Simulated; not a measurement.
# Ti (P6_3/mmc, 2 atoms in the cell) under biaxial strain in the (0001) plane, that of a and b

Aim: how do the optical modes of Ti (P6_3/mmc, 2 atoms in the cell) shift and split under this strain?

Program: an electronic-structure code. Level of theory: DFT LDA, scalar-relativistic, plane waves, PAW; PAW set soft_1. Results are calculated unless marked as measured.

Report form: the programs' logs are mostly left out.

## (1) Set-up

The structure is hexagonal, space group P6_3/mmc (No. 194). Conventional cell: a = 2.950 Å, b = 2.950 Å, c = 4.680 Å, α = 90.00°, β = 90.00°, γ = 120.00°. Nearest to Ti lie 12 Ti at 2.89 to 2.95 Å.

As a file:

```cif
data_structure
_symmetry_space_group_name_H-M 'P6_3/mmc'
_symmetry_Int_Tables_number 194
_cell_length_a 2.9500
_cell_length_b 2.9500
_cell_length_c 4.6800
_cell_angle_alpha 90.000
_cell_angle_beta 90.000
_cell_angle_gamma 120.000
_cell_volume 35.27
loop_
_atom_site_label
_atom_site_type_symbol
_atom_site_symmetry_multiplicity
_atom_site_Wyckoff_symbol
_atom_site_fract_x
_atom_site_fract_y
_atom_site_fract_z
_atom_site_occupancy
Ti1 Ti 2 c 0.33333 0.66667 0.25000 1
```

## (2) A rough relaxation first

The start is far from rest, so a relaxation with loose tolerances brings it close first.

Input file input.yaml:

```yaml
crystal:
  lattice:
    - [2.95, 0.0, 0.0]
    - [-1.475, 2.5547749412, 0.0]
    - [0.0, 0.0, 4.68]
  atoms:
    - { symbol: Ti, position: [0.33333333, 0.66666667, 0.25] }
    - { symbol: Ti, position: [0.66666667, 0.33333333, 0.75] }
kpoints:
  mp_grid: { grid: [9, 9, 4] }
hamiltonian:
  xc: lda
  pseudopotentials: { kind: paw, paw: { folder: soft_1 }, xc_functional: pbe }
scf:
  occupations: { method: gaussian, width: 0.1 }
output:
  forces: true
  stress: true
  eigenvalues: true
relax:
  adjacent_minimum: "off"
  f_tol: 0.05
  max_steps: 80
  cell: { stress_tol: 0.5 }
```

Command:

```bash
dft run input.yaml --threads 4 --pin off --max-ram 10240MiB --backend cpu --events-out ev --progress --plain --runs-dir out
```

Wall time 6.7 s (4 threads of Intel Xeon at 2.50GHz (Skylake/Cascade Lake), shared host); peak memory 0.33 GiB.

Relaxation path:

```
step  energy less that of the first step (eV)  largest force component (eV/Å)  pressure (GPa)  volume (Å³)
   1                                   0.0000                          0.0000           -9.95        35.27
   2                                  -0.0658                          0.0000            7.52        30.52
   3                                  -0.1028                          0.0000           -0.81        32.40
   4                                  -0.1034                          0.0000           -0.06        32.21
  5*                                  -0.1029                          0.0000           -0.05        32.21
```

Relaxation steps marked * repeat the geometry before them on a plane-wave basis chosen anew for their cell, so energy and pressure can jump there.

Forces are held to the 24 operations that the run works with; a distortion that breaks them can't arise in this run.

```
conventional cell, symmetrised  before  after  change
                         a (Å)   2.950  2.868  -2.8 %
                         b (Å)   2.950  2.868  -2.8 %
                         c (Å)   4.680  4.523  -3.4 %
              volume (Å³/atom)   17.64  16.11  -8.7 %
```

Final coordinates:

```xyz
2
Lattice="2.8677 0.0000 0.0000 -1.4339 2.4835 0.0000 0.0000 0.0000 4.5227" Properties=species:S:1:pos:R:3 pbc="T T T"
Ti    0.0000    1.6557    1.1307
Ti    1.4339    0.8278    3.3921
```

Numbers from this step:

```
pressure          : -0.04576 GPa
volume per atom   : 16.11 Å³
gap on the k-mesh : 0 eV
```

In this step the volume went from 17.64 to 16.11 Å³/atom.

## (3) Bringing the structure to rest

Harmonic phonons are second derivatives at a point where the forces vanish, and they are wanted at zero stress, so atoms and cell are relaxed first.

input.yaml, the sections that differ from step 2:

```yaml
crystal:
  lattice:
    - [2.8677301777, 0.0, 0.0]
    - [-1.4338650889, 2.4835271851, 0.0]
    - [0.0, 0.0, 4.5227493]
  atoms:
    - { symbol: Ti, position: [0.3333333333, 0.6666666667, 0.25] }
    - { symbol: Ti, position: [0.6666666667, 0.3333333333, 0.75] }
kpoints:
  mp_grid: { grid: [18, 18, 10] }
output:
  forces: true
  stress: true
  eigenvalues: true
  write_density: true
  write_potential: true
  elf: true
  volumetric_format: npy
relax:
  adjacent_minimum: "off"
  f_tol: 0.005
  max_steps: 80
  cell: { stress_tol: 0.05 }
# hamiltonian, scf: as in step 2
```

Run time: 19 s. Hardware: 4 threads; peak memory 0.45 GiB.

Relaxation path:

```
step  energy less that of the first step (eV)  largest force component (eV/Å)  pressure (GPa)  volume (Å³)
   1                                   0.0000                          0.0000            0.01        32.21
   2                                  -0.0001                          0.0000            0.03        32.20
   3                                  -0.0001                          0.0000           -0.05        32.22
  4*                                  -0.0001                          0.0000           -0.05        32.22
```

Relaxation steps marked * repeat the geometry before them on a plane-wave basis chosen anew for their cell, so energy and pressure can jump there.

Forces are held to the 24 operations that the run works with; a distortion that breaks them can't arise in this run.

```
conventional cell, symmetrised  before  after  change
                         a (Å)   2.868  2.864  -0.1 %
                         b (Å)   2.868  2.864  -0.1 %
                         c (Å)   4.523  4.536  +0.3 %
              volume (Å³/atom)   16.11  16.11  +0.0 %
```

Final coordinates:

```
Ti
1.0
     2.86418    0.00000    0.00000
    -1.43209    2.48045    0.00000
     0.00000    0.00000    4.53557
Ti
2
Cartesian
  0.0000 1.6536 1.1339
  1.4321 0.8268 3.4017
```

Numbers from this step:

```yaml
pressure: -0.04546 GPa
```

Electrostatic potential energy in the ac plane at fractional y = 0.333, with atoms of Ti within 0.2 Å of it. With pseudopotentials it is smooth inside the atoms' cores, unlike the true potential.

Values in eV, 22 rows by 15 columns, each cell a mean:
```
 13  14  15  15  14  13  11   8   4   0  -1   0   4   8  11
 11  14  15  15  14  11   7  -2 -10 -15 -17 -15 -10  -2   7
  8  12  14  14  12   8  -2 -14 -21 -25 -25 -25 -21 -14  -2
  4  11  13  13  11   4 -10 -21 -26 -28 -28 -28 -26 -20  -9
  1  10  13  13  10   1 -13 -23 -28 -28 -28 -28 -28 -23 -13
  1  10  13  13  10   1 -13 -23 -28 -28 -28 -28 -28 -23 -13
  4  11  13  13  11   4 -10 -20 -26 -28 -28 -28 -26 -20  -9
  8  12  14  14  12   8  -2 -14 -21 -24 -25 -24 -21 -13  -2
 11  14  15  15  14  11   6  -3 -10 -15 -16 -15 -10  -3   6
 13  14  15  15  14  13  11   7   3  -1  -2  -1   3   7  11
 14  14  14  14  14  14  13  12  11  10   9  10  11  12  13
 13  13  12  12  13  13  13  14  14  14  13  14  14  14  13
 11  10   9   9  10  11  13  14  15  15  15  15  15  14  13
  8   5   3   3   5   8  11  13  15  15  15  15  15  13  11
  4  -1  -4  -4  -1   4  10  12  14  15  15  15  14  12   9
  2  -5  -8  -8  -5   2   8  12  14  15  15  15  14  12   8
  1  -5  -8  -8  -5   1   8  12  14  15  15  15  14  12   8
  4  -1  -5  -5  -1   4   9  12  14  15  15  15  14  12   9
  8   5   2   2   5   8  11  13  15  15  15  15  15  13  11
 11  10   9   9  10  11  13  14  15  15  15  15  15  14  13
 13  13  12  12  13  13  13  14  14  14  14  14  14  14  13
 14  14  14  14  14  14  13  12  12  11  10  11  12  12  13
```
Columns run along a (2.9 Å; values clipped at the 3rd and 97th percentile), rows up along c (4.5 Å). Atoms in or near the plane, at fractional coordinates: Ti at (0.67, 0.75).

Valence density in the ac plane at fractional y = 0.333, with atoms of Ti within 0.2 Å of it. It is the smooth field of the valence electrons, not physical close to the nuclei.

Ten steps, logarithmic in the rise over the least value, from '0' (0 e/Å³) to '9' (12 e/Å³):
```
000000012222210
000000124555421
100001246777642
100001368898863
200002478999874
200002579999975
200002468999864
100001357888753
000000235666532
000000012343210
000000001111100
000000000000000
000000000000000
011110000000000
122221000000000
233332100000001
234432110000011
233332110000011
123321100000001
111111000000000
000000000000000
000000000000000
000000000111000
```
Columns run along a (2.9 Å), rows up along c (4.5 Å). Atoms in or near the plane, at fractional coordinates: Ti at (0.67, 0.75).

ELF in the ac plane at fractional y = 0.333, with atoms of Ti within 0.2 Å of it. It is the smooth field of the valence electrons, not physical close to the nuclei.

Values, 22 rows by 15 columns, each cell a mean:
```
0.24 0.37 0.46 0.46 0.37 0.24 0.15 0.12 0.16 0.23 0.26 0.23 0.16 0.12 0.15
0.15 0.30 0.44 0.43 0.30 0.15 0.12 0.20 0.38 0.52 0.57 0.52 0.38 0.20 0.12
0.12 0.21 0.35 0.35 0.21 0.12 0.20 0.44 0.64 0.72 0.74 0.72 0.64 0.43 0.20
0.14 0.15 0.27 0.27 0.15 0.14 0.36 0.63 0.73 0.72 0.70 0.72 0.73 0.63 0.35
0.18 0.14 0.23 0.23 0.14 0.18 0.47 0.71 0.73 0.66 0.59 0.66 0.74 0.71 0.46
0.18 0.14 0.23 0.23 0.14 0.18 0.47 0.71 0.73 0.66 0.58 0.66 0.73 0.71 0.46
0.14 0.16 0.27 0.27 0.15 0.14 0.36 0.63 0.72 0.72 0.69 0.72 0.72 0.63 0.36
0.12 0.21 0.35 0.35 0.21 0.12 0.21 0.44 0.63 0.71 0.73 0.71 0.63 0.44 0.21
0.15 0.29 0.43 0.43 0.29 0.15 0.13 0.22 0.40 0.53 0.57 0.53 0.40 0.22 0.13
0.23 0.36 0.44 0.44 0.36 0.23 0.15 0.14 0.19 0.27 0.30 0.27 0.19 0.14 0.15
0.28 0.33 0.35 0.35 0.33 0.28 0.24 0.22 0.21 0.22 0.23 0.22 0.21 0.22 0.24
0.24 0.21 0.21 0.21 0.21 0.24 0.28 0.33 0.38 0.40 0.41 0.40 0.38 0.33 0.28
0.16 0.13 0.13 0.13 0.13 0.16 0.23 0.36 0.50 0.58 0.61 0.58 0.50 0.36 0.23
0.13 0.13 0.15 0.15 0.13 0.12 0.17 0.32 0.52 0.65 0.69 0.65 0.52 0.32 0.17
0.14 0.20 0.25 0.25 0.20 0.14 0.15 0.27 0.48 0.66 0.71 0.66 0.48 0.26 0.15
0.17 0.27 0.34 0.34 0.27 0.18 0.14 0.24 0.46 0.65 0.71 0.65 0.46 0.24 0.15
0.18 0.27 0.35 0.35 0.27 0.18 0.14 0.24 0.45 0.65 0.71 0.65 0.46 0.24 0.15
0.14 0.20 0.26 0.26 0.20 0.14 0.15 0.26 0.48 0.66 0.71 0.66 0.48 0.26 0.15
0.12 0.13 0.15 0.15 0.13 0.12 0.17 0.31 0.52 0.65 0.70 0.65 0.52 0.31 0.17
0.15 0.12 0.12 0.12 0.12 0.15 0.23 0.37 0.51 0.60 0.63 0.60 0.51 0.37 0.23
0.24 0.20 0.19 0.19 0.20 0.24 0.29 0.35 0.39 0.42 0.43 0.42 0.39 0.35 0.29
0.30 0.33 0.35 0.35 0.33 0.30 0.25 0.22 0.20 0.20 0.20 0.20 0.20 0.22 0.25
```
Columns run along a (2.9 Å), rows up along c (4.5 Å). Atoms in or near the plane, at fractional coordinates: Ti at (0.67, 0.75).

In this step the volume went from 16.11 to 16.11 Å³/atom.

## (4) Tight relaxation

Phonons need small forces and stress, so the relaxation is finished with tight tolerances on 18×18×12 k points.

Input file input.yaml:

```yaml
crystal:
  lattice:
    - [2.8641797644, 0.0, 0.0]
    - [-1.4320898822, 2.4804524369, 0.0]
    - [0.0, 0.0, 4.535568761]
  atoms:
    - { symbol: Ti, position: [0.3333333333, 0.6666666667, 0.25] }
    - { symbol: Ti, position: [0.6666666667, 0.3333333333, 0.75] }
kpoints:
  mp_grid: { grid: [18, 18, 12] }
hamiltonian:
  xc: lda
  pseudopotentials: { kind: paw, paw: { folder: soft_1 }, xc_functional: pbe }
scf:
  occupations: { method: methfessel_paxton, width: 0.2 }
output:
  forces: true
  stress: true
  eigenvalues: true
relax:
  adjacent_minimum: "off"
  f_tol: 0.001
  max_steps: 60
  cell: { stress_tol: 0.01 }
```

Run time: 18 s. Hardware: 4 threads; peak memory 0.45 GiB; 61 s of CPU time.

Little changed from the start: no atom moved by 0.005 Å and no cell edge by 0.1 %.

This step gave:

| Property | Result |
| --- | --- |
| pressure | 9.91e-5 GPa |
| volume per atom | 16.10 Å³ |

The forces vanish by symmetry and the pressure is 0.000 GPa, within the tolerances set. The cell now holds 16.10 Å³/atom.

## (5) Zone-centre response at rest

Phonons follow from the second derivative of the energy, found here by linear response.

The modes at rest are the reference of the series.

input.yaml, the sections that differ from step 4:

```yaml
crystal:
  lattice:
    - [2.8635810479, 0.0, 0.0]
    - [-1.431790524, 2.4799339333, 0.0]
    - [0.0, 0.0, 4.5339939756]
  atoms:
    - { symbol: Ti, position: [0.3333333333, 0.6666666667, 0.25] }
    - { symbol: Ti, position: [0.6666666667, 0.3333333333, 0.75] }
output:
  eigenvalues: true
phonons:
  method: dfpt
# kpoints, hamiltonian, scf: as in step 4
# relax: removed
```

Elapsed: 61 s, on 4 threads; peak memory 1.4 GiB; 3.3 min of CPU time.

This step gave:

| Item | Value |
| --- | --- |
| sum-rule residual before enforcement | 9.17e-6 eV/Å² |
| point group | 6/mmm |
| highest optical mode at the zone centre (no LO-TO term) | 202.8 cm⁻¹ |
| lowest optical zone-centre mode | 114.1 cm⁻¹ |

Patterns of degenerate modes are one choice out of their space. Modes at Γ:

```
mode  frequency (cm⁻¹)  symmetry
   1               0.0  acoustic
   2               0.0  acoustic
   3               0.0  acoustic
   4             114.1       E2g
   5             114.1       E2g
   6             202.8       B1g
```

Displacements in mode 4 (114.1 cm⁻¹), the largest set to 1:
```
Ti1  0.00  1.00  0.00
Ti2  0.00 -1.00  0.00
```

Displacements in mode 6 (202.8 cm⁻¹), the largest set to 1:
```
Ti1  0.00  0.00  1.00
Ti2  0.00  0.00 -1.00
```

Before it was imposed, the acoustic sum rule was missed by 9.2e-6 eV/Å². Small misses are needed for a sound result but don't prove that mesh and cutoff are converged. The lowest optical mode is real, 114 cm⁻¹.

## (6) A member of the series: biaxial strain of +4 % in the (0001) plane, that of a and b

The cell takes a biaxial strain of +4 % in the (0001) plane, that of a and b. The strained lengths are held, while the rest of the cell and the atoms relax.

input.yaml, the sections that differ from step 5:

```yaml
crystal:
  lattice:
    - [2.9781242898, 0.0, 0.0]
    - [-1.4890621449, 2.5791312906, 0.0]
    - [0.0, 0.0, 4.4183672848]
  atoms:
    - { symbol: Ti, position: [0.3333333333, 0.6666666667, 0.25] }
    - { symbol: Ti, position: [0.6666666667, 0.3333333333, 0.75] }
output:
  forces: true
  stress: true
  eigenvalues: true
relax:
  adjacent_minimum: "off"
  f_tol: 0.001
  max_steps: 60
  cell: { stress_tol: 0.01, fix: [a, b, gamma] }
# kpoints, hamiltonian, scf: as in step 5
# phonons: removed
```

Run time: 18 s. Hardware: 4 threads; peak memory 0.49 GiB.

Relaxation path:

```
step  energy less that of the first step (eV)  largest force component (eV/Å)  pressure (GPa)  volume (Å³)
   1                                   0.0000                          0.0000           -5.85        33.94
   2                                  -0.0017                          0.0000           -4.71        33.60
   3                                  -0.0017                          0.0000           -4.81        33.63
  4*                                  -0.0016                          0.0000           -4.81        33.63
```

Relaxation steps marked * repeat the geometry before them on a plane-wave basis chosen anew for their cell, so energy and pressure can jump there.

The run keeps the 24 symmetry operations that it works with, so distortions that break them were not tested.

```
conventional cell, symmetrised  before  after  change
                         a (Å)   2.978  2.978  -0.0 %
                         b (Å)   2.978  2.978  -0.0 %
                         c (Å)   4.418  4.378  -0.9 %
              volume (Å³/atom)   16.97  16.81  -0.9 %
```

The relaxed structure:

```xyz
2
Lattice="2.9781 0.0000 0.0000 -1.4891 2.5791 0.0000 0.0000 0.0000 4.3778" Properties=species:S:1:pos:R:3 pbc="T T T"
Ti    0.0000    1.7194    1.0945
Ti    1.4891    0.8597    3.2834
```

This step gave:

| Property | Result |
| --- | --- |
| pressure | -4.806 GPa |
| volume per atom | 16.81 Å³ |

The forces vanish by symmetry.

The cell shrank by 0.9 % in volume.

## (7) Zone-centre modes of the member: biaxial strain of +4 % in the (0001) plane, that of a and b

The zone-centre modes follow for biaxial strain of +4 % in the (0001) plane, that of a and b.

input.yaml, the sections that differ from step 6:

```yaml
crystal:
  lattice:
    - [2.9781242898, 0.0, 0.0]
    - [-1.4890621449, 2.5791312906, 0.0]
    - [0.0, 0.0, 4.3778064015]
  atoms:
    - { symbol: Ti, position: [0.3333333333, 0.6666666667, 0.25] }
    - { symbol: Ti, position: [0.6666666667, 0.3333333333, 0.75] }
output:
  eigenvalues: true
phonons:
  method: dfpt
# kpoints, hamiltonian, scf: as in step 6
# relax: removed
```

Run time: 63 s. Hardware: 4 threads; peak memory 1.5 GiB.

Numbers from this step:

```
sum-rule residual before enforcement                    : 1.65e-5 eV/Å²
highest optical mode at the zone centre (no LO-TO term) : 240.8 cm⁻¹
lowest optical zone-centre mode                         : 125.8 cm⁻¹
```

Patterns of degenerate modes are one choice out of their space. Modes at Γ:

```
mode  frequency (cm⁻¹)  symmetry
   1               0.0  acoustic
   2               0.0  acoustic
   3               0.0  acoustic
   4             125.8       E2g
   5             125.8       E2g
   6             240.8       B1g
```

Displacements in mode 5 (125.8 cm⁻¹), the largest set to 1:
```
Ti1  0.00  1.00  0.00
Ti2  0.00 -1.00  0.00
```

Displacements in mode 6 (240.8 cm⁻¹), the largest set to 1:
```
Ti1  0.00  0.00  1.00
Ti2  0.00  0.00 -1.00
```

The lowest optical mode is real, 126 cm⁻¹, and the highest lies at 240.8 cm⁻¹.

For the highest optical mode at the zone centre (no LO-TO term), step 5 gave 203 cm⁻¹; this run, with strain 4 %, gives 241 cm⁻¹ (+19 %).

## (8) A member of the series: biaxial strain of -4 % in the (0001) plane, that of a and b

The cell takes a biaxial strain of -4 % in the (0001) plane, that of a and b. The strained lengths are held, while the rest of the cell and the atoms relax.

input.yaml, the sections that differ from step 7:

```yaml
crystal:
  lattice:
    - [2.749037806, 0.0, 0.0]
    - [-1.374518903, 2.380736576, 0.0]
    - [0.0, 0.0, 4.6665113889]
  atoms:
    - { symbol: Ti, position: [0.3333333333, 0.6666666667, 0.25] }
    - { symbol: Ti, position: [0.6666666667, 0.3333333333, 0.75] }
output:
  forces: true
  stress: true
  eigenvalues: true
relax:
  adjacent_minimum: "off"
  f_tol: 0.001
  max_steps: 60
  cell: { stress_tol: 0.01, fix: [a, b, gamma] }
# kpoints, hamiltonian, scf: as in step 7
# phonons: removed
```

Wall time 15 s (4 threads); peak memory 0.45 GiB; 52 s of CPU time.

[end of part 1 of 2]

[Logs are printed without paths, hosts, clocks, repeated set-up lines and the standing remarks that a program may print on its own settings, such as how far it seeks lower states.]

[Hosts, paths, dates, database ids (printed as entryN), source tags and the programs' standing remarks are cut or masked in the printed files.]
